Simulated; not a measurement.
## Vibrations at H_i in AlPO4 (P3_121)

Aim: the vibrational modes that H_i brings to AlPO4 (P3_121) at charge +1. Model: a cell of 162 host atoms with 1 H put in, relaxed beforehand.

Main program and level: unnamed code; plane-wave PAW DFT, LDA; finite-displacement force constants among the atoms nearest to a defect, the others at rest.

**1. Set-up**

The cell holds 163 atoms: 27 Al, 27 P, 108 O and 1 H. Cell: a = 14.657 Å, b = 14.657 Å, c = 10.848 Å, α = 90.0°, β = 90.0°, γ = 120.0°. It derives from AlPO4 (space group P3_121). Nearest the centre at fractional (0.446, 0.379, 0.330): O85 at 1.00 Å, Al73 at 1.20 Å, H163 at 1.63 Å, O70 at 2.02 Å, O83 at 2.14 Å, P78 at 2.47 Å, O62 at 2.68 Å, O79 at 2.82 Å. The cell carries charge +1.

The cell's shortest repeat is 10.8 Å.

**2. Vibrational modes, charge +1**

Displacing only the atoms next to the defect is far cheaper than the whole cell and serves for modes that stay there; each atom costs up to six self-consistent solves.

The 8 atoms nearest to the defect's light atom are displaced in turn, the others stay at rest.

phon.qp1/input.yaml

```yaml
crystal:
  lattice:
    - [14.65651995, 9.0e-08, 0.0]
    - [-7.32826005, 12.69291856, 0.0]
    - [0.0, 0.0, 10.84763661]
  atoms:
    - { symbol: Al, position: [0.1545201101, -0.00153702514, 0.33129267507] }
    - { symbol: Al, position: [0.00482945875, 0.15925351139, 0.66282791364] }
[... 3 atom lines left out ...]
    - { symbol: P, position: [0.19441028992, 0.18643221282, 0.49430768843] }
[... 1 atom line left out ...]
    - { symbol: O, position: [0.23206761787, 0.29744615627, 0.43370146619] }
[... 1 atom line left out ...]
    - { symbol: O, position: [0.29502276818, 0.19684768941, 0.54756699333] }
    - { symbol: O, position: [0.24357035995, 0.0441367119, 0.209548287] }
[... 1 atom line left out ...]
    - { symbol: O, position: [0.14690576489, 0.10415109294, 0.39318770814] }
[... 1 atom line left out ...]
    - { symbol: O, position: [0.29550439436, 0.19403443095, 0.06006801544] }
[... 3 atom lines left out ...]
    - { symbol: Al, position: [0.1597335929, 0.33420415847, 0.32986108213] }
[... 8 atom lines left out ...]
    - { symbol: O, position: [0.28539263597, 0.53222134558, 0.54814481656] }
    - { symbol: O, position: [0.24294706475, 0.38498686715, 0.20474354698] }
[... 29 atom lines left out ...]
    - { symbol: P, position: [0.33215872634, 0.14950637898, 0.16348657064] }
    - { symbol: P, position: [0.51592969936, 0.17666674071, 0.5026522686] }
    - { symbol: O, position: [0.4223818161, 0.13514406837, 0.11778453578] }
    - { symbol: O, position: [0.53084975782, 0.28237621216, 0.45671409547] }
[... 4 atom lines left out ...]
    - { symbol: O, position: [0.47389978787, 0.09919430181, 0.39529701915] }
[... 2 atom lines left out ...]
    - { symbol: O, position: [0.3692558918, 0.22723209318, 0.27227886497] }
[... 1 atom line left out ...]
    - { symbol: O, position: [0.43750051867, 0.13508035805, 0.60925426905] }
    - { symbol: Al, position: [0.48468096575, 0.3230615612, 0.3354757881] }
[... 1 atom line left out ...]
    - { symbol: Al, position: [0.51294983042, 0.51535657778, -0.00265550171] }
[... 1 atom line left out ...]
    - { symbol: P, position: [0.33214898685, 0.49111413135, 0.15995628017] }
    - { symbol: P, position: [0.50109399776, 0.50308418606, 0.50453876921] }
    - { symbol: O, position: [0.42201582705, 0.47498530117, 0.11679713299] }
    - { symbol: O, position: [0.52195448071, 0.60071328366, 0.43664437243] }
[... 1 atom line left out ...]
    - { symbol: O, position: [0.60227921632, 0.50467670403, 0.53381211273] }
    - { symbol: O, position: [0.57443662554, 0.39024063652, 0.2226673901] }
[... 1 atom line left out ...]
    - { symbol: O, position: [0.43509475459, 0.4027665327, 0.41148078595] }
[... 1 atom line left out ...]
    - { symbol: O, position: [0.62729555662, 0.52966489043, 0.06065995036] }
    - { symbol: O, position: [0.36796770631, 0.56803835703, 0.2684547083] }
[... 1 atom line left out ...]
    - { symbol: O, position: [0.43000951783, 0.47562556067, 0.61484076888] }
    - { symbol: Al, position: [0.4861789877, 0.66589328124, 0.32741615494] }
[... 9 atom lines left out ...]
    - { symbol: O, position: [0.57898340639, 0.71543235488, 0.21098452937] }
[... 26 atom lines left out ...]
    - { symbol: Al, position: [0.66319699032, 0.48174467063, 0.66242364982] }
[... 2 atom lines left out ...]
    - { symbol: P, position: [0.66566877391, 0.49132659451, 0.16866440242] }
[... 1 atom line left out ...]
    - { symbol: O, position: [0.75027993755, 0.46827799205, 0.12265632033] }
[... 8 atom lines left out ...]
    - { symbol: O, position: [0.7062413382, 0.57364267397, 0.27073003342] }
[... 20 atom lines left out ...]
    - { symbol: H, position: [0.35116038351, 0.3611777339, 0.42252599026] }
  host:
    repeats: [3, 3, 1]
    atoms:
      - { symbol: Al, position: [0.46145726, 0.0, 0.33333333] }
      - { symbol: Al, position: [0.0, 0.46145726, 0.66666667] }
      # ... 16 more atoms of the perfect host
total_charge: 1
basis:
  ecutwfc: 420
  xc_grid: 2
hamiltonian:
  xc: lda
kpoints:
  mp_grid: { grid: [1, 1, 1] }
scf:
  occupations: { method: fermi_dirac, width: 0.01 }
  max_iter: 60
output: {}
checkpoint:
  read: "../qp1.relax_smeared.run"
  write: "../phon.qp1.run"
  compress: false
  write_wavefunctions: false
  write_every: 100000
phonons:
  supercell: [1, 1, 1]
  displaced_sites: [5, 7, 9, 72, 77, 84, 89, 162]
```

Launch:

```
$ dft run input.yaml --threads 4 --pin off --max-ram 7536MiB --backend cpu --events-out ev --progress --plain --runs-dir out
```

Numbers of over 12 decimals in the logs are rounded to 6 here.

Output:

```text
[... repeated set-up lines and file paths are left out, and long positions are rounded to six places ...]
Engine: dft, x86_64-unknown-linux-gnu
Pseudopotentials: kind: paw
Pseudopotential: Al, paw, valence charge 3, recommended cutoff 420 eV (normal), Al.paw
Pseudopotential: P, paw, valence charge 5, recommended cutoff 420 eV (normal), P.paw
Pseudopotential: O, paw, valence charge 6, recommended cutoff 420 eV (normal), O.paw
Pseudopotential: H, paw, valence charge 1, recommended cutoff 420 eV (normal), H.paw
Functional definition: SPW92
  exchange = slater_x
  correlation = pw_c
Crystal: 163 atoms, lattice volume = 2018.029 Å³
Basis set: ecut = 420 eV, 39535 PW (Γ), exchange–correlation on 200×200×150 points (8 copies of the dense FFT grid, shifted against one another)
Bands: 595, of which v1, the nominal top of the filled ones, is band 432 counted from 1 (431 counted from 0)
Symmetry: 1 space group operations
k-points: 1
Non-local potential: Al, projectors of the file, l = 0: 2, l = 1: 2, l = 2: 1
Non-local potential: P, projectors of the file, l = 0: 2, l = 1: 2, l = 2: 2
Non-local potential: O, projectors of the file, l = 0: 2, l = 1: 2, l = 2: 1
Non-local potential: H, projectors of the file, l = 0: 2, l = 1: 1
PAW form: soft (Blöchl's): semilocal exchange-correlation on the pseudo side does not see the compensation charge
PAW frozen core: Al, regenerated for the run's functional, and the local potential with it (the file was generated under x = pbe(κ = 0.804, μ = 0.219515), c = pbe(β = 0.066725))
PAW frozen core: P, regenerated for the run's functional, and the local potential with it (the file was generated under x = pbe(κ = 0.804, μ = 0.219515), c = pbe(β = 0.066725))
PAW frozen core: O, regenerated for the run's functional, and the local potential with it (the file was generated under x = pbe(κ = 0.804, μ = 0.219515), c = pbe(β = 0.066725))
PAW one-centre angular grid: Al, 110 points (default); XC on 64 Gauss nodes
PAW one-centre angular grid: P, 110 points (default); XC on 64 Gauss nodes
PAW one-centre angular grid: O, 110 points (default); XC on 64 Gauss nodes
PAW one-centre angular grid: H, 110 points (default); XC on 64 Gauss nodes
Initial density: read from a saved state, or passed on in memory by an earlier SCF of this step, an earlier step, the calling program or the single point that the run made first
Initial wavefunctions: those read from a saved state, or passed on in memory by an earlier step or the calling program
Functional: x = slater, c = lda
iter 1 solved again at ethr=2.48e-12 eV; its pass at ethr=3.10e-3 eV (dr2=2.14e-8 eV) is discarded
SCF iter   1: F=—  HF=-93601.164682 eV  |F-HF|=—  |Δ(HF+E_count)|=         —  Δρ=1.06e-6  dr2=2.13e-8  ethr=2.48e-12  ⟨swp⟩=5.0  Hψ=2086  notcnv=0
preconditioner: auto → Resta (q_TF=auto, 2.369 Å⁻¹)  ε∞=3.1  [insulator: Δε(μ)=5.628 eV  Ē_g=16.754 eV  σ=0.010 eV  W_gap=1.00  n_scr=452 (ndim 8)  ℏωp=24.3 eV  f_vac=0.093  D(μ)=0.00/eV (n_scr^D=0)  ε∞_Penn≈3.1]
SCF iter   2: F=—  HF=-93601.164682 eV  |F-HF|=—  |Δ(HF+E_count)|=   1.22e-9  Δρ=4.94e-7  dr2=5.93e-9  ethr=2.46e-12  ⟨swp⟩=2.0  Hψ=951  notcnv=0
SCF iter   3: F=—  HF=-93601.164682 eV  |F-HF|=—  |Δ(HF+E_count)|=  9.02e-10  Δρ=2.53e-7  dr2=1.61e-9  ethr=1.00e-12  ⟨swp⟩=2.0  Hψ=814  notcnv=0
SCF iter   4: F=-93601.164682 eV  HF=-93601.164682 eV  |F-HF|=8.73e-11  |Δ(HF+E_count)|=  1.75e-10  Δρ=4.87e-8  dr2=4.25e-11  ethr=1.00e-12  ⟨swp⟩=6.0  Hψ=2900  notcnv=0
SCF 1 converged in 4 iterations: F = -93601.164682 eV  dr2 = 4.25e-11
[...]
SCF 2 converged in 9 iterations: F = -93601.164460 eV  dr2 = 6.04e-12
[...]
SCF 3 converged in 4 iterations: F = -93601.164464 eV  dr2 = 5.32e-12
[...]
SCF 4 converged in 9 iterations: F = -93601.164501 eV  dr2 = 3.58e-12
[...]
SCF 5 converged in 5 iterations: F = -93601.164494 eV  dr2 = 4.18e-12
[...]
SCF 12 converged in 9 iterations: F = -93601.164626 eV  dr2 = 1.24e-12
[...]
SCF 13 converged in 4 iterations: F = -93601.164631 eV  dr2 = 2.57e-12
[...]
SCF 14 converged in 9 iterations: F = -93601.164542 eV  dr2 = 2.54e-12
[...]
eigensolver tolerance schedule calibrated: the retry pair's looser diagonalisation under-reported the residual by θ = 0.63 (0.10/decade); [...]
[...]
eigensolver tolerance schedule calibrated: the retry pair's looser diagonalisation under-reported the residual by θ = 0.61 (0.10/decade); [...]
[...]
SCF 45 converged in 5 iterations: F = -93601.164444 eV  dr2 = 1.69e-12
[...]
SCF 46 converged in 9 iterations: F = -93601.164484 eV  dr2 = 2.95e-12
[...]
SCF 47 converged in 4 iterations: F = -93601.164510 eV  dr2 = 4.74e-12
[...]
SCF 48 converged in 10 iterations: F = -93601.164478 eV  dr2 = 2.26e-12
[...]
SCF 49 converged in 4 iterations: F = -93601.164486 eV  dr2 = 5.00e-12
SCF converged after 4 iterations
Free energy (F): -93601.164682 eV
Harris-Foulkes:  -93601.164682 eV  (|F-HF|=8.73e-11)
Internal energy: -93601.164682 eV  (E = F + TS)
E sigma→0 (E₀):  -93601.164682 eV
Fermi energy:    5.142875 eV
--- Per-component energies (eV) ---
  E_band       = -4037.297473
  E_kinetic    = 21996.272854
  E_local      = -54425.327215  (includes V_loc(G=0)·N_el)
  E_nonlocal   = 6567.554990
  E_hartree    = 19432.789125
  E_xc         = -10616.387795
  E_vxc        = -12599.063046  (∫ρ·V_xc dr)
  E_paw        = -42559.628470  (= ΣΔE_a)
  E_vpaw       = -4442.591377  (= ΣTr[D̂ρ^β])
  E_aug_tail   = 0.278306  (compensation charges beyond the density's cutoff)
  E_ewald      = -34011.856835
  E_core_change = 15.140357  (= ΣΔE_core)
  E_smearing   = -0.000000  (= −TS)
  E_closure    = 0.000000  (closes the sum)
  E_deformation_potential = 11.909344  (in the stress; not in F)
  Σ components = -93601.164682   (vs F -93601.164682, Δ=0.00e0)
--- Forces (eV/Å), atoms counted from 1 ---
  atom   1  Al     0.00003682     0.00008607     0.00047639
  atom   2  Al    -0.00054687     0.00085318     0.00023913
  [... 5 atoms left out ...]
  atom   8  O      0.00094212    -0.00101298    -0.00093819
  [... 53 atoms left out ...]
  atom  62  O      0.00049204    -0.00042304    -0.00027924
  [... 7 atoms left out ...]
  atom  70  O      0.00123207    -0.00057378    -0.00052311
  [... 2 atoms left out ...]
  atom  73  Al    -0.00228683     0.00332125     0.00208627
  [... 4 atoms left out ...]
  atom  78  P     -0.00179882    -0.00520102    -0.00140042
  atom  79  O     -0.00040861    -0.00016296     0.00033191
  [... 2 atoms left out ...]
  atom  82  O     -0.00068908    -0.00001658    -0.00027150
  atom  83  O      0.00030434    -0.00011276    -0.00045426
  [... 1 atom left out ...]
  atom  85  O      0.00122283     0.00163382     0.00069983
  [... 77 atoms left out ...]
  atom 163  H      0.00106113     0.00292461     0.00136219
  max |Σ_I F_I| component: 9.82e-7 eV/Å
--- Band table (eV) ---
  k-point 0: bands = ["-18.8931", "-18.1430", "-17.8851", "-17.8338", [... 587 left out ...] "13.7959", "13.8262", "13.8333", "13.8445"]
--- Phonons: 48 displaced members + reference (amplitude 0.0025 Å, Σ member SCF iterations 317) ---
  symmetry images taken by strict's conditions (phonons.symmetry_images: auto; settled by no image being taken that strict refuses)
  force constants formed among 8 of 163 sites (P 5, O 7, O 9, Al 72, P 77, O 84, O 89, H 162); the other 155 at rest. The modes move the named sites alone.
  the frequencies, the zero-point energy and the sums are of the block with the acoustic sum rule laid on its rows. Row sums over every site: 2.0e-4 eV/Å² at the most
  transpose residual: 4.4e-4 eV/Å²
  largest component of a force at the reference: 5.2e-3 eV/Å on a named site, 3.2e-3 eV/Å on a site at rest
  frequencies among the named sites at Γ of the cell (cm⁻¹): 197.17 279.14 303.83 320.08 334.99 365.09 388.41 418.16 430.74 468.45 557.42 571.43 585.44 678.17 693.81 796.94 826.34 842.14 925.38 1045.41 1142.62 1189.88 1335.39 2150.06
  unstable modes among the named sites: 0
  frequencies as built, with no sum rule (cm⁻¹): 197.17 279.14 303.82 320.08 334.99 365.09 388.41 418.16 430.74 468.45 557.42 571.43 585.44 678.17 693.81 796.94 826.33 842.14 925.38 1045.41 1142.62 1189.88 1335.37 2150.07
  zero-point energy: 1.044349 eV/cell   skipped modes (ω ≤ 0): 0
  not written: the harmonic force-constant file, the file of eigenvectors (these modes' are written with the force constants), the density of states and the dispersion, which are of every site
```

Wall time 14 min (4 threads of Intel Xeon Platinum 8488C (Sapphire Rapids), shared host); peak memory 3.3 GiB; 54 min of CPU time.

The column dr2 measures how far the density is from self-consistency, as an energy; F and HF (Harris–Foulkes) agree once it is small.

Frequencies (cm⁻¹): 197, 279, 304, 320, 335, 365, 388, 418, 431, 468, 557, 571, 585, 678, 694, 797, 826, 842, 925, 1045, 1143, 1190, 1335, 2150.

The highest modes, neighbours within 0.3 cm⁻¹ together, with the atoms that hold the largest share of the mass-weighted motion:

| mode (cm⁻¹) | modes | mostly on | share |
| --- | --- | --- | --- |
| 2150 | 1 | H163 | 0.91 |
| 1335 | 1 | H163 | 0.91 |
| 1190 | 1 | O90 | 0.67 |
| 1143 | 1 | O10 | 0.67 |
| 1045 | 1 | H163 | 0.70 |
| 925 | 1 | O8 | 0.46 |
| 842 | 1 | P78 | 0.95 |
| 826 | 1 | O85 | 0.55 |
| 797 | 1 | P6 | 0.96 |
| 694 | 1 | P6 and 3 O | 0.82 |
| 678 | 1 | 4 O atoms | 0.48 |
| 585 | 1 | Al73 | 0.93 |

Displacements in the mode at 2150 cm⁻¹, the longest set to 1:

| atom | x | y | z |
| --- | --- | --- | --- |
| H163 | 0.88 | 0.45 | -0.13 |
| O85 | -0.06 | -0.03 | 0.01 |
| O8 | 0.01 | 0.02 | 0.00 |

The same force constants with one atom's mass changed (harmonic; one of equivalent atoms and modes; a selection: the three modes with most weight on each atom were tried, and rows pass where the shift fits the atom's share). 0.113 u is the muon, whose zero-point motion makes the harmonic value poor.

| atom | mass (u) | new mass (u) | mode (cm⁻¹) | with the new mass (cm⁻¹) | old over new |
| --- | --- | --- | --- | --- | --- |
| H163 | 1.008 | 0.113 | 2150 | 6161 | 0.349 |
| H163 | 1.008 | 2.014 | 2150 | 1592 | 1.350 |
| H163 | 1.008 | 2.014 | 1335 | 996 | 1.340 |
| H163 | 1.008 | 3.016 | 2150 | 1364 | 1.576 |
| O8 | 15.999 | 17.999 | 925 | 900 | 1.028 |
| O85 | 15.999 | 17.999 | 826 | 802 | 1.031 |
| O85 | 15.999 | 17.999 | 335 | 327 | 1.025 |
| O8 | 15.999 | 17.999 | 320 | 302 | 1.058 |
| O85 | 15.999 | 17.999 | 304 | 294 | 1.034 |

**3. Results**

```json
{"atoms displaced": "8", "highest modes": "2150, 1335, 1190, 1143 cm⁻¹", "highest mode lies on": "H163, share 0.91"}
```

What this shows: The highest mode among the displaced atoms lies at 2150 cm⁻¹, with a share of 0.91 on H163. More than 3 % above the host's highest zone-centre mode (1238 cm⁻¹, from a linear-response run of the host's unit cell, which may be at another functional or a lower cutoff, so it is good to some per cent) lie 2150 cm⁻¹ (H163), 1335 cm⁻¹ (H163). A mode above the host's spectrum can't spread into the crystal, and holding atoms can only lower the highest mode, so that one is local unless the host has higher modes off the zone centre. In the relaxed cell the nearest neighbours of H163 are O85 at 1.07 Å, O8 at 1.52 Å and P78 at 2.32 Å. Deuterium moves the 2150 cm⁻¹ mode to 1592 cm⁻¹, a ratio of 1.350 against √2 = 1.414 for a hydrogen on a fixed wall. These values are harmonic: anharmonicity lowers a free stretch of hydrogen by some per cent, and for hydrogen in a short hydrogen bond or a bridge it is much larger. Limits: harmonic modes at zero temperature, the far atoms held, one cell of 163 atoms sampled at the zone centre, and LDA's own bond lengths, which move frequencies by a few per cent.

[Logs are printed without paths, hosts, clocks, repeated set-up lines and the standing remarks that a program may print on its own settings, such as how far it seeks lower states.]

[Hosts, paths, dates, database ids (printed as entryN), source tags and the programs' standing remarks are cut or masked in the printed files.]

[For some hosts the program warned that the k-mesh of the response run may be too coarse for force constants and the static dielectric constant; such warnings are not shown here.]
